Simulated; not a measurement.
## The self-interstitial Sr_i (6-fold void) in SrAl2S4 (Cccm) at charge 0

How does the lattice of SrAl2S4 (Cccm) respond to Sr_i (6-fold void) at charge 0, and which states lie at the filling edge? The model is a cell of 56 host atoms with 1 Sr put in.

Calculated with an electronic-structure code; plane-wave PAW DFT, PBEsol and LDA; relaxation and single points of a defect supercell.

Report form: the programs' logs are mostly left out.

## Step 1: Starting point

The cell holds 57 atoms: 9 Sr, 16 Al and 32 S. Its edges and angles: a = 14.695 Å, b = 11.978 Å, c = 11.937 Å, α = 75.8°, β = 52.2°, γ = 52.0°. It derives from SrAl2S4 (space group Cccm). Nearest the centre at fractional (0.356, 0.370, 0.130): Sr57 at 0.00 Å, S49 at 2.93 Å, S33 at 2.94 Å, Sr5 at 2.97 Å, Sr8 at 2.97 Å, S37 at 3.02 Å, S54 at 3.07 Å, S51 at 3.18 Å.

Screening for the image-charge correction: ε∞ = (5.15, 4.65, 4.64), ε0 = (9.32, 8.46, 7.92), from a response run on this crystal (DFPT, PBEsol) at that run's own cell.

The cell's shortest repeat is 11.8 Å.

The total moment is held at 2 μB.

## Step 2: Geometry, PBEsol

Each atom starts 0.05 Å or so off its site in a random direction. Forces are taken at one point at (¼, ¼, ¼). The moment is locked at 2 μB to get this spin state; other moments, where tried, are runs of their own.

q0_M2.relax/input.yaml reads:

```yaml
crystal:
  lattice:
    - [0.0, 10.36681709, 10.41477452]
    - [5.91708563, 0.0, 10.41477452]
    - [5.91708563, 10.36681709, 0.0]
  atoms:
    - { symbol: Sr, position: [0.375, 0.875, 0.125] }
    - { symbol: Sr, position: [0.375, 0.875, 0.625] }
    - { symbol: Sr, position: [0.875, 0.375, 0.125] }
    - { symbol: Sr, position: [0.875, 0.375, 0.625] }
    - { symbol: Sr, position: [0.125, 0.625, 0.375] }
    - { symbol: Sr, position: [0.125, 0.625, 0.875] }
    - { symbol: Sr, position: [0.625, 0.125, 0.375] }
    - { symbol: Sr, position: [0.625, 0.125, 0.875] }
    - { symbol: Al, position: [0.11860939, 0.88139061, 0.11981368] }
    - { symbol: Al, position: [0.11860939, 0.88139061, 0.61981368] }
    - { symbol: Al, position: [0.61860939, 0.38139061, 0.11981368] }
    - { symbol: Al, position: [0.61860939, 0.38139061, 0.61981368] }
    - { symbol: Al, position: [0.38139061, 0.61860939, 0.38018632] }
    - { symbol: Al, position: [0.38139061, 0.61860939, 0.88018632] }
    - { symbol: Al, position: [0.88139061, 0.11860939, 0.38018632] }
    - { symbol: Al, position: [0.88139061, 0.11860939, 0.88018632] }
    - { symbol: Al, position: [0.36981368, 0.13018632, 0.36860939] }
    - { symbol: Al, position: [0.36981368, 0.13018632, 0.86860939] }
    - { symbol: Al, position: [0.86981368, 0.63018632, 0.36860939] }
    - { symbol: Al, position: [0.86981368, 0.63018632, 0.86860939] }
    - { symbol: Al, position: [0.13018632, 0.36981368, 0.13139061] }
    - { symbol: Al, position: [0.13018632, 0.36981368, 0.63139061] }
    - { symbol: Al, position: [0.63018632, 0.86981368, 0.13139061] }
    - { symbol: Al, position: [0.63018632, 0.86981368, 0.63139061] }
    - { symbol: S, position: [0.32363615, 0.67636385, 0.09106717] }
    - { symbol: S, position: [0.32363615, 0.67636385, 0.59106717] }
    - { symbol: S, position: [0.82363615, 0.17636385, 0.09106717] }
    - { symbol: S, position: [0.82363615, 0.17636385, 0.59106717] }
    - { symbol: S, position: [0.17636385, 0.82363615, 0.40893283] }
    - { symbol: S, position: [0.17636385, 0.82363615, 0.90893283] }
    - { symbol: S, position: [0.67636385, 0.32363615, 0.40893283] }
    - { symbol: S, position: [0.67636385, 0.32363615, 0.90893283] }
    - { symbol: S, position: [0.34106717, 0.15893283, 0.07363615] }
    - { symbol: S, position: [0.34106717, 0.15893283, 0.57363615] }
    - { symbol: S, position: [0.84106717, 0.65893283, 0.07363615] }
    - { symbol: S, position: [0.84106717, 0.65893283, 0.57363615] }
    - { symbol: S, position: [0.15893283, 0.34106717, 0.42636385] }
    - { symbol: S, position: [0.15893283, 0.34106717, 0.92636385] }
    - { symbol: S, position: [0.65893283, 0.84106717, 0.42636385] }
    - { symbol: S, position: [0.65893283, 0.84106717, 0.92636385] }
    - { symbol: S, position: [0.41743096, 0.91743096, 0.33256904] }
    - { symbol: S, position: [0.41743096, 0.91743096, 0.83256904] }
    - { symbol: S, position: [0.91743096, 0.41743096, 0.33256904] }
    - { symbol: S, position: [0.91743096, 0.41743096, 0.83256904] }
    - { symbol: S, position: [0.08256904, 0.08256904, 0.16743096] }
    - { symbol: S, position: [0.08256904, 0.08256904, 0.66743096] }
    - { symbol: S, position: [0.58256904, 0.58256904, 0.16743096] }
    - { symbol: S, position: [0.58256904, 0.58256904, 0.66743096] }
    - { symbol: S, position: [0.08256904, 0.58256904, 0.16743096] }
    - { symbol: S, position: [0.08256904, 0.58256904, 0.66743096] }
    - { symbol: S, position: [0.58256904, 0.08256904, 0.16743096] }
    - { symbol: S, position: [0.58256904, 0.08256904, 0.66743096] }
    - { symbol: S, position: [0.41743096, 0.41743096, 0.33256904] }
    - { symbol: S, position: [0.41743096, 0.41743096, 0.83256904] }
    - { symbol: S, position: [0.91743096, 0.91743096, 0.33256904] }
    - { symbol: S, position: [0.91743096, 0.91743096, 0.83256904] }
    - { symbol: Sr, position: [0.356364, 0.370336, 0.129664] }
  host:
    repeats: [1, 1, 1]
    atoms:
      - { symbol: Sr, position: [0.375, 0.875, 0.125] }
      - { symbol: Sr, position: [0.375, 0.875, 0.625] }
      # ... 54 more atoms of the perfect host
basis:
  ecutwfc: 420
  xc_grid: 2
hamiltonian:
  xc: pbesol
kpoints:
  mp_grid: { grid: [1, 1, 1], shift: [0.25, 0.25, 0.25] }
magnetization:
  spin_polarized: true
  initial_magnetization: 2
  spin_locking: { lock_magnetization: hard }
scf:
  occupations: { method: fixed }
  max_iter: 100
output:
  forces: true
  charged_corrections:
    epsilon: [5.15, 4.65, 4.64]
    static_epsilon: [9.32, 8.46, 7.92]
    defect_position: [0.356364, 0.370336, 0.129664]
relax:
  f_tol: 0.02
  max_steps: 80
  random_displacement: { amplitude: 0.05, seed: 2713 }
checkpoint:
  write: "../q0_M2.relax.run"
  compress: false
  write_wavefunctions: true
  write_every: 100000
```

Run with:

```bash
$ dft run input.yaml --threads 4 --pin off --max-ram 7536MiB --backend cpu --events-out ev --progress --plain --runs-dir out
```

Run time: 94 s. Hardware: 4 threads of Intel Xeon 6975P-C (Granite Rapids), shared host; peak memory 3.2 GiB; 6 min of CPU time.

The steps of the relaxation:

```
step  energy less that of the first step (eV)  largest force component (eV/Å)
   1                                   0.0000                          2.5173
   2                                  -1.3372                          1.2709
   3                                  -2.0171                          0.4666
   4                                  -2.1767                          0.1551
   5                                  -2.1936                          0.0691
   6                                  -2.1992                          0.0259
   7                                  -2.1999                          0.0104
```

The atoms that moved most (Å, from the sites as typed, ahead of the random displacement, the mean shift of all atoms taken out):

```csv
atom,dx,dy,dz,length
Sr8,-0.613,0.000,0.006,0.613
Sr5,0.606,0.000,-0.015,0.606
Sr57,-0.004,0.142,0.239,0.278
S28,-0.075,-0.009,0.100,0.125
S36,0.063,-0.012,-0.104,0.122
S56,-0.022,0.112,0.000,0.114
S52,-0.033,-0.104,-0.004,0.109
S40,-0.054,0.006,-0.094,0.109
```

The largest force component ends at 0.0104 eV/Å, within the tolerance of 0.02 eV/Å. The energy fell by 2.20 eV, counted from the randomly displaced start.

Neighbours of Sr57 at the end:

```csv
atom,distance (Å)
S54,3.057
S53,3.069
S51,3.072
S49,3.077
S33,3.109
S32,3.112
S25,3.113
S37,3.116
```

## Step 3: Single point on the relaxed structure

The relaxed structure is kept and the sampling changed to a 2×2×2 shifted mesh. This run also reports how far each state near the gap is spread, and the spin density at the nuclei.

The sampling is now a 2×2×2 shifted mesh.

q0_M2.point/input.yaml reads:

```yaml
crystal:
  checkpoint: "../q0_M2.relax.run"
  host: checkpoint
basis:
  ecutwfc: 420
  xc_grid: 2
hamiltonian:
  xc: pbesol
kpoints:
  mp_grid: { grid: [2, 2, 2], shift: [0.5, 0.5, 0.5] }
magnetization:
  spin_polarized: true
  initial_magnetization: 2
  spin_locking: { lock_magnetization: hard }
scf:
  occupations: { method: fermi_dirac, width: 0.01 }
  max_iter: 100
output:
  forces: true
  eigenvalues: true
  charged_corrections:
    epsilon: [5.15, 4.65, 4.64]
    static_epsilon: [9.32, 8.46, 7.92]
    defect_position: [0.356364, 0.370336, 0.129664]
  eigenstates: { localisation: true }
  populations: true
  efg: {}
  band_densities: [{ bands: [v1, v1] }, { bands: [c1, c1] }]
  write_density: true
  write_potential: true
  volumetric_format: npy
  elf: true
checkpoint:
  read: "../q0_M2.relax.run"
  write: "../q0_M2.point.run"
  compress: false
  write_wavefunctions: false
  write_every: 100000
```

The job ended after 1.9 min (4 threads; peak memory 5.6 GiB; 6.9 min of CPU time).

Under PBEsol at a 2×2×2 shifted mesh the largest force component on this structure is 0.07 eV/Å.

From eigenstates.tsv, first k-point; energies on the run's zero. The participation number counts the atoms that a state is spread over, of 57; bands count from 0.

| spin | band | energy (eV) | occupation | participation | largest share on | share |
| --- | --- | --- | --- | --- | --- | --- |
| down | 158 | 4.273 | 1.00 | 21.5 | S42 | 0.12 |
| down | 159 | 4.468 | 1.00 | 36.7 | S48 | 0.04 |
| down | 160 | 4.525 | 1.00 | 35.8 | S39 | 0.05 |
| down | 161 | 4.560 | 1.00 | 35.7 | S41 | 0.04 |
| down | 162 | 4.581 | 1.00 | 37.5 | S45 | 0.04 |
| down | 163 | 4.601 | 1.00 | 37.3 | S26 | 0.04 |
| down | 164 | 8.528 | 0.00 | 18.6 | Sr57 | 0.13 |
| down | 165 | 8.709 | 0.00 | 43.0 | Sr1 | 0.06 |
| down | 166 | 8.824 | 0.00 | 47.0 | Al21 | 0.04 |
| down | 167 | 8.865 | 0.00 | 49.6 | Sr2 | 0.04 |
| down | 168 | 8.885 | 0.00 | 48.5 | Sr3 | 0.05 |
| up | 160 | 4.516 | 1.00 | 35.7 | S39 | 0.05 |
| up | 161 | 4.551 | 1.00 | 35.7 | S41 | 0.04 |
| up | 162 | 4.571 | 1.00 | 37.6 | S45 | 0.04 |
| up | 163 | 4.590 | 1.00 | 37.3 | S26 | 0.04 |
| up | 164 | 7.981 | 1.00 | 10.0 | Sr57 | 0.18 |
| up | 165 | 8.601 | 1.00 | 41.0 | Sr4 | 0.06 |
| up | 166 | 8.751 | 0.04 | 36.8 | Sr8 | 0.07 |
| up | 167 | 8.782 | 0.00 | 48.9 | Al21 | 0.03 |
| up | 168 | 8.823 | 0.00 | 51.4 | Sr3 | 0.04 |
| up | 169 | 8.867 | 0.00 | 43.4 | Sr2 | 0.06 |
| up | 170 | 8.909 | 0.00 | 52.7 | Sr3 | 0.03 |

Under PBEsol at the first k-point of a 2×2×2 shifted mesh, the highest filled state is spin up, spread over 41 of 57 atoms, and the lowest empty one, 0.07 eV below it, is spin down, spread over 19 of 57 atoms.

Valence electrons by atom (Löwdin), nearest atoms first, with the excess over far atoms of the same element, which can also hold differences between inequivalent host sites (the log counts sites from 0):

```
atom  distance from the centre (Å)  electrons  excess
Sr57                          0.29      8.381   0.046
 S33                          2.87      6.587   0.026
 S49                          2.89      6.588   0.027
 S37                          2.97      6.589   0.028
 S54                          3.02      6.590   0.029
 S51                          3.13      6.588   0.027
 S53                          3.27      6.589   0.028
 S25                          3.28      6.586   0.025
```

The largest moments in the atoms' spheres: Sr57 0.13, Sr8 0.08, Sr5 0.08, Sr4 0.02, Sr1 0.02, Sr6 0.02 μB.

Isotropic hyperfine couplings from the contact spin densities (Fermi contact term with core polarisation, no dipolar part), the largest:

```
atom  isotope  distance from the centre (Å)  contact spin density (e/Å³)  A (MHz)
 Sr8     87Sr                          3.58                         2.81    -40.5
 Sr5     87Sr                          3.58                         2.75    -39.6
Al23     27Al                          4.74                        0.435     37.6
Al19     27Al                          4.58                        0.421     36.3
Al13     27Al                          5.00                        0.415     35.8
Al12     27Al                          4.84                        0.399     34.5
Al22     27Al                          4.77                        0.330     28.5
Al14     27Al                          3.73                        0.315     27.2
Al18     27Al                          4.58                        0.290     25.0
Sr57     87Sr                          0.29                         1.59    -22.9
```

Spin density in the ac plane at fractional y = 0.370, through the centre, with atoms of Sr and Al and S within 0.45 Å of it.

Values in units of 1e-2 e/Å³, 13 rows by 16 columns, each cell a mean:
```
 0.0  0.0  0.0  0.1  0.1  0.1  0.1  0.3  0.2  0.0  0.0  0.3  0.2  0.1  0.0  0.0
 0.0  0.0  0.0  0.1  0.0  0.0  0.0 -0.1  0.1  0.0  0.1  0.2  0.1  0.0  0.0  0.0
 0.0  0.1  0.1  0.1  0.1  0.1  0.3  0.2  0.0  0.0  0.0  0.1  0.1  0.1  0.0  0.0
 0.1  0.2  0.3  0.1  0.1  0.2  0.1  0.1  0.2  0.2  0.1  0.1  0.0  0.1  0.1  0.0
 0.2  0.2  0.2  0.2  0.1  0.2  0.1  0.1  0.2  0.3  0.1  0.2  0.1  0.1  0.2  0.1
 0.0  0.1  0.1  0.2  0.1  0.1  0.2  0.1  0.1  0.2  0.1  0.2  0.2  0.1  0.0  0.1
 0.0  0.0  0.1  0.1  0.1  0.1  0.2  0.1  0.1  0.1  0.0  0.1  0.1  0.1  0.0  0.1
 0.0  0.1  0.0  0.0  0.1  0.0  0.2  0.2  0.1  0.1  0.0  0.0  0.1  0.0  0.0  0.0
 0.0  0.1  0.1 -0.1  0.1  0.1  0.0  0.1  0.2  0.1  0.0  0.0  0.0  0.0  0.0  0.1
 0.0  0.2  0.3  0.3  0.2  0.2  0.2  0.1  0.1  0.2  0.1  0.1  0.0  0.0  0.0  0.0
 0.1  0.2  0.4  0.4  0.6  0.5  0.7  0.3  0.1  0.2  0.2  0.1  0.1  0.1  0.1  0.0
 0.1  0.1  0.1  0.3  0.4  1.1  0.6  0.7  0.3  0.2  0.1  0.2  0.0  0.0  0.0  0.0
 0.0  0.0  0.1  0.2  0.3  0.3  0.2  0.3  0.2  0.1  0.1  0.3  0.1  0.1  0.0  0.0
```
Columns run along a (14.7 Å), rows up along c (11.9 Å). Atoms in or near the plane, at fractional coordinates: Sr at (0.87, 0.13), Sr at (0.88, 0.63), Al at (0.62, 0.12), Al at (0.62, 0.62), Al at (0.13, 0.13), Al at (0.13, 0.63), S at (0.67, 0.41), S at (0.16, 0.43), S at (0.16, 0.93), S at (0.92, 0.34), S at (0.92, 0.83), S at (0.42, 0.84), Sr at (0.37, 0.13).

ELF of down spins in the ac plane at fractional y = 0.370, through the centre, with atoms of Sr and Al and S within 0.45 Å of it. It is the smooth field of the valence electrons, not physical close to the nuclei.

Values, 13 rows by 16 columns, each cell a mean:
```
0.34 0.80 0.54 0.61 0.09 0.36 0.56 0.26 0.29 0.83 0.78 0.57 0.08 0.39 0.57 0.24
0.32 0.54 0.78 0.83 0.30 0.46 0.87 0.81 0.34 0.53 0.84 0.83 0.25 0.51 0.87 0.81
0.75 0.21 0.34 0.64 0.39 0.17 0.77 0.72 0.73 0.17 0.38 0.65 0.22 0.18 0.77 0.71
0.84 0.45 0.11 0.07 0.07 0.02 0.25 0.66 0.84 0.43 0.11 0.07 0.26 0.64 0.38 0.64
0.31 0.19 0.08 0.18 0.04 0.00 0.01 0.08 0.32 0.17 0.11 0.20 0.21 0.68 0.56 0.28
0.29 0.67 0.40 0.17 0.08 0.01 0.01 0.04 0.35 0.62 0.27 0.20 0.09 0.38 0.72 0.57
0.39 0.84 0.77 0.48 0.06 0.15 0.29 0.08 0.52 0.84 0.83 0.41 0.07 0.18 0.32 0.22
0.21 0.77 0.50 0.75 0.21 0.49 0.86 0.60 0.22 0.79 0.66 0.73 0.17 0.55 0.87 0.62
0.57 0.22 0.70 0.84 0.39 0.34 0.84 0.80 0.50 0.25 0.75 0.86 0.37 0.37 0.83 0.72
0.85 0.36 0.11 0.24 0.17 0.24 0.51 0.79 0.80 0.26 0.12 0.29 0.18 0.25 0.51 0.79
0.61 0.26 0.14 0.12 0.33 0.78 0.55 0.36 0.68 0.31 0.16 0.11 0.32 0.78 0.56 0.32
0.24 0.36 0.09 0.21 0.12 0.62 0.54 0.43 0.21 0.26 0.07 0.24 0.12 0.62 0.56 0.42
0.45 0.83 0.73 0.25 0.07 0.14 0.56 0.47 0.34 0.80 0.63 0.22 0.08 0.14 0.56 0.45
```
Columns run along a (14.7 Å), rows up along c (11.9 Å). Atoms in or near the plane, at fractional coordinates: Sr at (0.87, 0.13), Sr at (0.88, 0.63), Al at (0.62, 0.12), Al at (0.62, 0.62), Al at (0.13, 0.13), Al at (0.13, 0.63), S at (0.67, 0.41), S at (0.16, 0.43), S at (0.16, 0.93), S at (0.92, 0.34), S at (0.92, 0.83), S at (0.42, 0.84), Sr at (0.37, 0.13).

Electrostatic potential energy in the ac plane at fractional y = 0.370, through the centre, with atoms of Sr and Al and S within 0.45 Å of it. With pseudopotentials it is smooth inside the atoms' cores, unlike the true potential.

Ten even steps from '0' (-51 eV) to '9' (10 eV), each cell a mean:
```
99863347999999999999999864578999999999999
99984334799999998999999973347999999999999
99998533589999986568999997445899999975679
99999987789999996334799999877899999974336
79999999999999998533489999999999999996433
68899999999999999975578999999999888999755
88777789999999999999888778999998765688998
98767668999999999999998666789999740026899
99867876899999999999998768767999850000489
99986776689999999999999867876899985000168
99998766789999999999999987666799998742268
99976688899999999999999887777899999987778
99973346899999999999999853468999999999999
99985343699999999999999973336899999988999
99998533479999987679999997434799999965579
99999986689999986335899999876799999974336
79999999999999998533589999999999999996433
78899999999988999865589999999999888999765
88777899999876678998888878999998765689998
98767678999861014799998666789998730026899
99867876899972000279998668768999850000589
99986776789987200048999867876899985000168
99988766789999852147899987666799998742368
99876688899999988778899888877899999987788
```
Columns run along a (14.7 Å; values clipped at the 3rd and 97th percentile), rows up along c (11.9 Å). Atoms in or near the plane, at fractional coordinates: Sr at (0.87, 0.13), Sr at (0.88, 0.63), Al at (0.62, 0.12), Al at (0.62, 0.62), Al at (0.13, 0.13), Al at (0.13, 0.63), S at (0.67, 0.41), S at (0.16, 0.43), S at (0.16, 0.93), S at (0.92, 0.34), S at (0.92, 0.83), S at (0.42, 0.84), Sr at (0.37, 0.13).

## Step 4: Single point, LDA

LDA on the same structure is run to see how far the result rests on the functional, though not on the errors that semilocal functionals share; the sampling changes too, to one point at (¼, ¼, ¼), so differences hold both changes.

The sampling is now one point at (¼, ¼, ¼).

q0_M2.lda/input.yaml reads:

```yaml
crystal:
  checkpoint: "../q0_M2.relax.run"
  host: checkpoint
basis:
  ecutwfc: 420
  xc_grid: 2
hamiltonian:
  xc: lda
kpoints:
  mp_grid: { grid: [1, 1, 1], shift: [0.25, 0.25, 0.25] }
magnetization:
  spin_polarized: true
  initial_magnetization: 2
  spin_locking: { lock_magnetization: hard }
scf:
  occupations: { method: fermi_dirac, width: 0.01 }
  max_iter: 100
output:
  forces: true
  eigenvalues: true
  charged_corrections:
    epsilon: [5.15, 4.65, 4.64]
    static_epsilon: [9.32, 8.46, 7.92]
    defect_position: [0.356364, 0.370336, 0.129664]
checkpoint:
  write: "../q0_M2.lda.run"
  compress: false
  write_wavefunctions: false
  write_every: 100000
```

It took 23 s on 4 threads; peak memory 3 GiB.

Under LDA at one point at (¼, ¼, ¼) the largest force component on this structure is 0.15 eV/Å, so it isn't at rest in these settings.

The largest moments in the atoms' spheres: Sr57 0.11, Sr8 0.07, Sr5 0.07, Sr4 0.03, Sr1 0.03, Sr6 0.03 μB.

From the caveats of place-levels on the PBEsol run of this state at a 2×2×2 shifted mesh, each cut to its opening words:

- charge 0 (2 μB): its displacements don't fall off away from the defect: farther atoms stand 0.073 Å off the host's places
- charge 0 (2 μB): its moments are held at its close (magnetization.spin_locking), by a field of 0.095 eV a Bohr magneton, and its energy and levels are of the state that this [...]

## Step 5: Summary of results

| Item | Value |
| --- | --- |
| charge | 0 |
| total moment | 2.00 μB, locked in the input |
| energy over the lowest state of this charge, uncorrected | 0.13 eV |
| energy gained in the first finished relaxation of this state as set up | 2.20 eV, from the start as set up |
| largest displacement from the places given at the start (PBEsol) | 0.61 Å |
| neighbours of Sr57 (PBEsol) | S 3.06, S 3.07, S 3.07, S 3.08, S 3.11, S 3.11, S 3.11, S 3.12 Å |
| highest filled state at the first k-point | spin up, spread over 41 of 57 atoms |
| lowest empty state at the first k-point | 0.07 eV below it, spin down, spread over 19 of 57 atoms |

**Reading.** At charge 0 the cell relaxes by 2.20 eV from its start (a figure that depends in part on that start) in its first finished relaxation; after the last one (PBEsol) atoms stand up to 0.61 Å from the places given at the start; at the first k-point the highest filled state is spread over 41 of 57 atoms and the lowest empty one lies 0.07 eV below it. place-levels (PBEsol) holds charge 0 at 0 μB (lowest) and 2 μB (0.13 eV over the lowest), and puts (+1/0) at 3.61 eV and (0/−1) at 3.83 eV (with band filling) above the valence top, with a gap of 3.80 eV. Another run of this charge, with another spin or start, lies 0.13 eV lower under PBEsol at a 2×2×2 shifted mesh, a margin that sampling or further relaxation can turn. The energy fell by 2.200 eV from the randomly displaced start; against the sites as typed, Sr8 ends farthest off, by 0.61 Å, once the mean shift is taken out. Under PBEsol the spin or a carrier reads as spread out; as far as it is, those hyperfine couplings shrink as the cell grows and aren't those of a centre alone. What this leaves open: PBEsol makes the gap too small and tends to spread out bound carriers.

[Logs are printed without paths, hosts, clocks, repeated set-up lines and the standing remarks that a program may print on its own settings, such as how far it seeks lower states.]

[Hosts, paths, dates, database ids (printed as entryN), source tags and the programs' standing remarks are cut or masked in the printed files.]

[A defect's name tells the site on which it was built; relaxed atoms can leave that site.]

[For some hosts the program warned that the k-mesh of the response run may be too coarse for force constants and the static dielectric constant; such warnings are not shown here.]
